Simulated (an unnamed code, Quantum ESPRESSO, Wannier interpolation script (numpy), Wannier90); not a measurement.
# MnSi: Hall response at cheaper and tighter settings

Aim: repeat the whole chain for MnSi with tighter settings, and see what each step buys.

Method: PBE, plane waves, spinors with spin–orbit coupling; Wannier interpolation on the unnamed code's states.

The database entry behind the starting cell differs from later determinations by our own check (0.1 to 0.3 % short, probably kX units), so it need not match the best structure at ambient conditions.

## (1) Set-up

It takes space group P2_13 (No. 198, cubic). The conventional cell has a = 4.548 Å, b = 4.548 Å, c = 4.548 Å, α = 90.00°, β = 90.00°, γ = 90.00°. Nearest to Mn lie 7 Si at 2.30 to 2.53 Å. Si has 7 Mn at 2.30 to 2.53 Å nearest. Farther neighbours are not listed.

The cell is taken from the Crystallography Open Database. 

## (2) The state with spin–orbit coupling, the unnamed code

Anomalous and spin Hall currents need spin–orbit coupling here, so the states are spinors from the start. The run fixes the density and the energy scale for the windows of the Wannier step. With the coupling on, the direction of the moments lowers the symmetry and decides which components may be finite. A path through the zone is solved too, as a test for the model.

Starting order: parallel moments, majority spin along (0.00, 0.00, 1.00).

Contents of input.yaml:

```yaml
crystal:
  lattice:
    - [4.548, 0.0, 0.0]
    - [0.0, 4.548, 0.0]
    - [0.0, 0.0, 4.548]
  atoms:
    - { symbol: Mn, position: [0.138, 0.138, 0.138], spin: 3.5, spin_axis: [0.0, 0.0, 1.0] }
    - { symbol: Mn, position: [0.362, 0.862, 0.638], spin: 3.5, spin_axis: [0.0, 0.0, 1.0] }
    - { symbol: Mn, position: [0.638, 0.362, 0.862], spin: 3.5, spin_axis: [0.0, 0.0, 1.0] }
    - { symbol: Mn, position: [0.862, 0.638, 0.362], spin: 3.5, spin_axis: [0.0, 0.0, 1.0] }
    - { symbol: Si, position: [0.846, 0.846, 0.846] }
    - { symbol: Si, position: [0.654, 0.154, 0.346] }
    - { symbol: Si, position: [0.346, 0.654, 0.154] }
    - { symbol: Si, position: [0.154, 0.346, 0.654] }
kpoints:
  mp_grid: { grid: [4, 4, 4] }
  band_path:
    path:
      - [0.0, 0.0, 0.0]
      - [0.0, 0.5, 0.0]
      - [0.5, 0.5, 0.0]
      - [0.0, 0.0, 0.0]
      - [0.5, 0.5, 0.5]
      - [0.0, 0.5, 0.0]
    npoints: 15
scf:
  occupations: { method: fermi_dirac, width: 0.05 }
  n_extra_bands: 62
  max_iter: 120
  lower_state_search: "off"
hamiltonian:
  xc: pbe
  pseudopotentials: { kind: nc_fr }
magnetization:
  noncollinear: true
  spin_orbit: true
basis:
  ecutwfc: 910.0
output:
  write_bands: true
  eigenvalues: true
checkpoint:
  write: ck
```

The run is started by

```bash
$ dft run input.yaml --threads 8 --pin off --max-ram 24576MiB --backend cpu --events-out ev --progress --plain --runs-dir out
```

Numbers of over 12 decimals in the logs are rounded to 6 here.

The program printed:

```text
Warning: basis.ecutwfc = 910 eV is below the records' recommended 1306.14654 eV, and the density's cutoff is lower with it unless basis.ecutrho_ratio is high enough to keep the records' density cutoff: compare with a run at a higher cutoff
scf.n_extra_bands = 62 over 76 filled bands (N_el = 76.0): the run solves 138 bands
Engine: dft, aarch64-unknown-linux-gnu
Pseudopotentials: kind: nc_fr
[...]
k-point 0: bands = [... 72 lower, 15.3229, 15.3550, 15.3573, 16.4062, 16.4164, 16.4268, 16.4670, 16.4784, ... 58 higher]
  k-point 1: bands = [... 72 lower, 15.2359, 15.3736, 15.6792, 15.9317, 16.0555, 16.2531, 16.3411, 16.6690, ... 58 higher]
  k-point 2: bands = [... 72 lower, 15.3832, 15.4191, 15.5516, 15.5844, 15.9404, 15.9591, 16.4080, 16.4328, ... 58 higher]
  k-point 35: bands = [... 72 lower, 15.4335, 15.4335, 15.6524, 15.6524, 15.7306, 15.7306, 16.2027, 16.2027, ... 58 higher]
[key lines of the parts left out:]
SCF converged after 21 iterations
Magnetization: |M| = 4.1522 μB,  M = (+0.0000, -0.0000, +4.1522) μB
Free energy (F): -12315.415080 eV
Fermi energy:    15.845607 eV
```

Wall time 4 min (8 threads of Arm Neoverse V1, shared host); peak memory 5.3 GiB.

This step gave:

```
Fermi energy  : 15.85 eV
magnetization : 4.152 μB
```

The largest moment ends at 1.0 μB, far under the largest typed one.

The cutoff lies under the one recommended for these potentials, to save time; total energies need not be converged at it.

## (3) The Wannier set

Hall sums need up to millions of k-points, far too many to solve directly. Wannier functions carry the Hamiltonian from a coarse mesh to any point. States in the frozen window are kept exactly on the mesh, and the wide outer window gives the s and p orbitals states to project on.

Trial orbitals: Mn 4s, Mn 4p, Mn 3d, Si 3s and Si 3p (104 spinor functions). The windows are counted from the Fermi energy of the run before: outer to 48.0 eV above it, frozen to 2.0 eV.

input.yaml, the sections that differ from step 2:

```yaml
kpoints:
  mp_grid: { grid: [4, 4, 4] }
checkpoint:
  read: ck
  post_process_only: true
output:
  wannier:
    kmesh: [3, 3, 3]
    projections:
      - { species: Mn, l: s, shell: 4 }
      - { species: Mn, l: p, shell: 4 }
      - { species: Mn, l: d, shell: 3 }
      - { species: Si, l: s, shell: 3 }
      - { species: Si, l: p, shell: 3 }
    seedname: w
    disentanglement:
      window: [2.79, 63.85]
      frozen_window: [2.79, 17.85]
      conv_tol: 1.0e-07
      mix: 1.0
    minimise: true
    stability_check: false
    conv_tol: 1.0e-05
    max_iter: 1500
    write_tb: true
    ahc: { kmesh: [12, 12, 12], sigma_tolerance_s_per_cm: 25.0 }
# crystal, scf, hamiltonian, magnetization, basis: as in step 2
```

The program printed:

```text
[...]
Mn: the file doesn't list 4p, so it is added from the neutral free atom
[...]
Crystal: 8 atoms, lattice volume = 94.072 Å³
Basis set: ecut = 910 eV, 5887 PW (Γ)
Bands: 138, of which v1, the nominal top of the filled ones, is band 76 counted from 1 (75 counted from 0)
Symmetry: 2 space group operations + 2 with time reversal
[...]
k-points: 36 of 64 (time reversal used)
[...]
WARN: <dir> 464 periodic images of 464 elements of H(R) lie 4.88e-4 to 1.95e-3 Å beyond their element's nearest image, near the 9.77e-4 Å window within which an element is shared among its images; whether they share it moves the interpolated H(k) by 2.4e-2 eV (Frobenius norm, root mean square over the Brillouin zone); at the model's own mesh points H(k) does not change
[key lines of the parts left out:]
Magnetization: |M| = 4.1522 μB,  M = (+0.0000, +0.0000, +4.1522) μB
Free energy (F): -12315.415080 eV
Fermi energy:    15.845607 eV
```

Wall time 14 min (8 threads); peak memory 10 GiB.

Read from the output:

| Property | Result |
| --- | --- |
| gauge-invariant spread | 61.59 Å² |
| total spread | 65.24 Å² |
| line searches of the spread | 836 |
| subspace iterations | 909 |

## (4) Sums over the zone

The Berry curvature peaks sharply where spin–orbit coupling splits states near the Fermi energy, so the sum is repeated on finer meshes, and a temperature smooths the occupation step.

A script picks the subspace from the projections, lowers the spread by a short descent, and takes spin and orbital operators from the orthonormalised projections. Pairs of states closer than 0.02 eV are damped in the spin and orbital sums (the key broadening serves the optics alone). Meshes are rounded to multiples of the Wannier mesh, and the results are averaged over the point group, which imposes its zeros and equalities. The tops of the windows are set anew from the energies on the Wannier mesh. The key l_leaves_out drops the listed p shells from the orbital operator. Vectors are given as (σ_yz, σ_zx, σ_xy). The axis is that of the majority spin, which the programs print as a positive magnetization (up less down electrons); the magnetic moment of electrons points against their spin, so papers that count along it give the other sign.

Contents of berry.in:

```
seed = w
model = projections
fermi_energy = 15.84561
temperature = 300
threads = 8
electrons = 44
moments = 0.001 0.002 1.039  -0.001 -0.002 1.039  -0.001 0.002 1.039  0.001 -0.002 1.039  -0.000 0.000 -0.013  0.000 -0.000 -0.013  0.000 0.000 -0.013  -0.000 -0.000 -0.013
meshes = 15 15 15  30 30 30  45 45 45
reduce_mesh = true
outer_window = 2.79 63.75
frozen_window = 2.79 17.85
subspace_iterations = 15
spread_steps = 150
start = atomic
l_leaves_out = 5 6 7 8  # p shells of the metals
broadening = 0.1
plane = -0.5 -0.0 -0.5  1 0 0  0 0 1
plane_points = 61
node_window = 0.2
node_mesh = 10
tight_binding_limit = true
bands_file = bands.tsv
path = 0 0 0  0 0.5 0  0.5 0.5 0  0 0 0  0.5 0.5 0.5  0 0.5 0
check_window = 1.5
```

The run is started by

```bash
$ python berry.py berry.in
```

The program printed:

```text
Wannier interpolation of Berry-phase quantities

 bands 290, functions 104, k-points 27 (3 3 3), neighbours 6
 states in the outer window: 251 to 257; frozen: 54 to 55
 subspace: Omega_I = 66.8697 A^2 after 15 iterations; least singular value of the projections 1.12e-01; spread descent 150 steps; share on the trial orbitals 0.9807
 total spread 85.2585 A^2
   n      centre (A)                     spread (A^2)
   1    0.1721    0.4765    0.5977     0.7986
   2    0.1315    0.5629    0.5529     0.8183
   3    2.1019    4.0715    2.8717     0.7986
   4    2.1425    3.9851    2.8269     0.8183
   5    2.4461    1.7975    3.9503     0.7986
   6    2.4055    1.7111    3.9951     0.8183
[...]
sums are averaged over 4 operations of the point group (2 with time reversal)
 Fermi level of the model for 44 electrons at 300 K: 15.8102 eV (-35 meV from the typed one)

 bands on the path within 1.5 eV of the Fermi level: miss against the run's own, r.m.s. 18.1 meV, largest 102 meV (2903 levels)
 model ready after 141 s

 anomalous Hall conductivity at the Fermi level (S/cm)
   mesh            T = 0: yz          zx          xy    |  T: yz          zx          xy       seconds   points summed
   15   15   15          0.0         0.0      -315.8  |         0.0         0.0      -241.0      19.8      3375
   30   30   30          0.0         0.0       -84.9  |         0.0         0.0      -195.0      55.2      9720
   45   45   45          0.0         0.0      -168.8  |         0.0         0.0      -179.1     145.7     25920
 mesh 15 15 15: spin Hall z:xy x:yz y:zx     -98.2       9.0      -0.2; orbital    1843.0    1895.9    1887.3; Nernst   0.000   0.000  -1.072
 mesh 30 30 30: spin Hall z:xy x:yz y:zx     -86.0       7.9      -0.3; orbital    1863.8    1884.3    1881.7; Nernst   0.000   0.000   0.197
 mesh 45 45 45: spin Hall z:xy x:yz y:zx     -86.3       7.4      -0.2; orbital    1863.6    1883.1    1885.5; Nernst   0.000   0.000  -0.163
 without the off-diagonal position elements, mesh 30 30 30, at T:         0.0         0.0      -195.4
 largest part removed by the averaging on the shifted mesh 15 15 15 (noise of model and mesh): ahc 60, shc 8, ohc 26

 at the Fermi level, T = 300 K: states below 44.000, density of states 3.843 /eV a cell
 anomalous Nernst conductivity yz zx xy (A/(m K)):     0.000     0.000    -0.163
 plasma energies xx yy zz (eV):    2.277    2.280    2.268
 spin moment of the model (muB):    0.000    0.000    4.028
 orbital moment about the atoms (muB):   0.0000   0.0000   0.1129
 spin Hall conductivity ((hbar/e) S/cm); rows current, columns field
   x         0.0        0.0        0.0
             0.0        0.0        7.4
             0.0       22.0        0.0
   y         0.0        0.0       17.7
             0.0        0.0        0.0
            -0.2        0.0        0.0
   z         0.0      -86.3        0.0
            86.4        0.0        0.0
             0.0        0.0        0.0
 orbital (atom-centred) Hall conductivity ((hbar/e) S/cm); rows current, columns field
   x         0.0        0.0        0.0
             0.0        0.0     1883.1
             0.0    -2008.9        0.0
   y         0.0        0.0    -1969.6
             0.0        0.0        0.0
          1885.5        0.0        0.0
   z         0.0     1863.6        0.0
         -1990.4        0.0        0.0
             0.0        0.0        0.0
 Berry curvature dipole D_ab:   0.0162   0.0000   0.0000   0.0000  -0.0042   0.0000   0.0000   0.0000   0.0093

[...]
curvature map on 61 x 61 points: largest |Omega| x y z (A^2)       69.6        3.2       90.8

 touching points of neighbouring bands within 0.2 eV: 40 found (71 s; the search isn't exhaustive)
    k (fractional)              lower band  E-EF (eV)  Chern number
  -0.3841  -0.3841   0.2173       44      -0.088 line or unresolved
   0.3279   0.0005  -0.2809       45       0.130 line or unresolved
   0.2958   0.2622  -0.2843       45       0.157 line or unresolved
   0.3030  -0.2578  -0.2789       45       0.158 line or unresolved
   0.2648   0.2858  -0.2925       45       0.156 line or unresolved
  -0.4976  -0.4710  -0.2648       45      -0.035 line or unresolved
  -0.4883  -0.4939  -0.4826       41       0.028 line or unresolved
  -0.2924  -0.4775  -0.4921       43      -0.094 line or unresolved
  -0.3768   0.2235  -0.3766       44      -0.075       -1
   0.3691  -0.4953  -0.4821       43       0.036 line or unresolved
  -0.4792  -0.4954   0.4815       43       0.097 line or unresolved
  -0.3017   0.2606  -0.2774       45       0.159 line or unresolved
   0.4697  -0.2627  -0.4958       43      -0.142 line or unresolved
  -0.4929  -0.1936   0.4657       45      -0.129 line or unresolved
  -0.4978  -0.3487  -0.0328       45      -0.053 line or unresolved
  -0.1783  -0.4310   0.2359       45       0.189 line or unresolved
  -0.4947  -0.0318   0.4194       45      -0.155 line or unresolved
  -0.2418  -0.3683   0.2336       45       0.167 line or unresolved
  -0.1500  -0.4993  -0.4467       45      -0.166 line or unresolved
  -0.1012   0.2323   0.2140       44       0.155 line or unresolved
   0.3992   0.3968   0.2062       44      -0.108 line or unresolved
   0.1644  -0.4960  -0.3824       45      -0.060 line or unresolved
   0.2378  -0.3737   0.2320       45       0.168 line or unresolved
  -0.1809   0.4181   0.2432       45       0.181 line or unresolved
  -0.2423   0.3680   0.2349       45       0.165 line or unresolved
   0.4114  -0.1928   0.3995       44      -0.115 line or unresolved
  -0.0884  -0.2360   0.2238       44       0.146 line or unresolved
   0.4995   0.3599   0.0354       45      -0.085 line or unresolved
   0.2118  -0.3919  -0.4026       44      -0.106 line or unresolved
   0.1551   0.4981   0.2986       45       0.094 line or unresolved
  -0.3001  -0.2550  -0.2846       45       0.155 line or unresolved
   0.3823   0.3938  -0.2081       44      -0.091 line or unresolved
   0.1921   0.2693  -0.4962       45       0.155 line or unresolved
  -0.3897  -0.4005  -0.2038       44      -0.101 line or unresolved
   0.4162   0.2086   0.3972       44      -0.103       -1
   0.2426   0.0018  -0.2554       44       0.122 line or unresolved
   0.4233  -0.4229   0.1959       44      -0.134 line or unresolved
  -0.4025   0.4008   0.1991       44      -0.113 line or unresolved
  -0.3818  -0.2286  -0.3771       44      -0.076 line or unresolved
  -0.4059   0.4124  -0.1897       44      -0.121 line or unresolved

 done after 525 s
```

Run time: 8.8 min. Hardware: 8 threads; peak memory 1.4 GiB.

Counting electrons on the dense mesh moves the Fermi energy by -35 meV from the typed one; the mesh and smearing of the self-consistent run and the miss of the model all enter. All sums of the script use the moved value.

The model follows the run's bands within 1.5 eV of the Fermi energy to 18 meV r.m.s. and 102 meV at worst, inside the 50 and 400 meV that were set as limits.

On the meshes from coarse to fine the Hall conductivity along the spin axis at 300 K reads -241, -195 and -179 S/cm. The last step changes it by about 9 %.

On the meshes from coarse to fine the spin Hall component z:xy at 300 K reads -98, -86 and -86 (hbar/e) S/cm. The last step changes it by under 1 %.

T = 300 K, mesh [45, 45, 45]. Anomalous Hall conductivity, xy against shift of the Fermi energy, zero at the neutral filling:

shift of the Fermi energy (eV), anomalous Hall conductivity, xy (S/cm) and a bar from the least value:
```
    -1.50       -196 #######
    -1.40        -11 ################
    -1.35        234 ###########################
    -1.25        238 ############################
    -1.20        287 ##############################
    -1.10        235 ############################
    -1.00        -93 ############
    -0.95       -191 #######
    -0.85       -170 ########
    -0.75        -30 ###############
    -0.70        -27 ###############
    -0.60       -152 #########
    -0.55       -320 #
    -0.45       -344 
    -0.35       -248 #####
    -0.30       -235 #####
    -0.20       -207 ######
    -0.10       -205 #######
    -0.05       -196 #######
     0.00       -179 ########
     0.05       -175 ########
     0.10       -161 #########
     0.20         -5 ################
     0.30         40 ##################
     0.35         40 ##################
     0.45         28 ##################
     0.55         24 #################
     0.60        -26 ###############
     0.70          9 #################
     0.75         26 ##################
     0.85         16 #################
     0.95         10 #################
     1.00         24 #################
     1.10          1 ################
     1.20       -103 ###########
     1.25       -142 ##########
     1.35       -130 ##########
     1.40        -60 #############
     1.50        -25 ###############
```

T = 300 K, mesh [45, 45, 45]. Table of spin Hall conductivity, z:xy by shift of the Fermi energy, zero at the neutral filling:

| shift of the Fermi energy (eV) | spin Hall conductivity, z:xy ((hbar/e) S/cm) |
| --- | --- |
| -1.50 | -213 |
| -1.40 | -291 |
| -1.30 | -175 |
| -1.20 | -143 |
| -1.10 | -83.5 |
| -1.00 | -38.2 |
| -0.90 | -25.8 |
| -0.80 | 22.8 |
| -0.65 | -93.2 |
| -0.55 | -161 |
| -0.45 | -170 |
| -0.35 | -122 |
| -0.25 | -95.1 |
| -0.15 | -87.6 |
| -0.05 | -93.4 |
| 0.00 | -86.3 |
| 0.05 | -79.9 |
| 0.15 | -36.5 |
| 0.25 | 22.6 |
| 0.35 | 28.9 |
| 0.45 | 16.5 |
| 0.55 | 11.7 |
| 0.65 | 16 |
| 0.80 | 24.8 |
| 0.90 | 23.8 |
| 1.00 | 12.4 |
| 1.10 | 20.8 |
| 1.20 | 22.1 |
| 1.30 | 38.9 |
| 1.40 | 25.5 |
| 1.50 | 18.3 |

## (5) The state with spin–orbit coupling, the unnamed code

The chain is run anew with the cutoff, the self-consistent mesh and the top of the frozen window raised together, so their effects aren't told apart.

Starting order: parallel moments, majority spin along (0.00, 0.00, 1.00).

input.yaml, the sections that differ from step 3:

```yaml
kpoints:
  mp_grid: { grid: [5, 5, 5] }
  band_path:
    path:
      - [0.0, 0.0, 0.0]
      - [0.0, 0.5, 0.0]
      - [0.5, 0.5, 0.0]
      - [0.0, 0.0, 0.0]
      - [0.5, 0.5, 0.5]
      - [0.0, 0.5, 0.0]
    npoints: 15
basis:
  ecutwfc: 1040.0
output:
  write_bands: true
  eigenvalues: true
checkpoint:
  write: ck
# crystal, scf, hamiltonian, magnetization: as in step 3
```

The run is started by

```bash
$ dft run input.yaml --threads 8 --pin off --max-ram 24576MiB --backend cpu --events-out ev --progress --plain --runs-dir out
```

The program printed:

```text
[...]
Crystal: 8 atoms, lattice volume = 94.072 Å³
Basis set: ecut = 1040 eV, 7123 PW (Γ)
Bands: 138, of which v1, the nominal top of the filled ones, is band 76 counted from 1 (75 counted from 0)
Symmetry: 2 space group operations + 2 with time reversal
[...]
k-points: 45 of 125 (time reversal used)
[...]
k-point 0: bands = [... 72 lower, 15.3379, 15.3762, 15.3783, 16.4147, 16.4232, 16.4301, 16.4361, 16.4529, ... 58 higher]
  k-point 1: bands = [... 72 lower, 15.2955, 15.3787, 15.6632, 16.0475, 16.1330, 16.3144, 16.3317, 16.6182, ... 58 higher]
  k-point 2: bands = [... 72 lower, 15.1337, 15.4707, 15.5521, 15.6570, 15.9468, 16.0673, 16.3123, 16.4900, ... 58 higher]
  k-point 44: bands = [... 72 lower, 15.1867, 15.2953, 15.4554, 15.6637, 15.6863, 15.8662, 16.1154, 16.2512, ... 58 higher]
[key lines of the parts left out:]
SCF converged after 29 iterations
Magnetization: |M| = 3.9841 μB,  M = (-0.0000, +0.0000, +3.9841) μB
Free energy (F): -12317.445604 eV
Fermi energy:    15.762353 eV
```

Wall time 5.7 min (8 threads); peak memory 6.2 GiB; 46 min of CPU time.

Numbers from this step:

```yaml
fermi_energy: 15.76 eV
magnetization: 3.984 μB
```

The largest moment ends at 1.00 μB, far under the largest typed one.

Against the run before, the free energy moves by -254 meV an atom.

(Part 1 of 2 ends here.)

[Logs and program files are shortened in this print: banners, set-up blocks, solver, clock and traceback lines can be left out without a mark of their own.]

[Logs are printed without paths, hosts, clocks, repeated set-up lines and the standing remarks that a program may print on its own settings, such as how far it seeks lower states.]

[Hosts, paths, dates, database ids (printed as entryN), source tags and the programs' standing remarks are cut or masked in the printed files.]

[Where a cell is said to come from a database of computed structures, the database is the Materials Project.]

[Lattice constants of own cells that a recipe calls measured were typed without a cited source.]

[This study's Quantum ESPRESSO runs used version 7.5.]
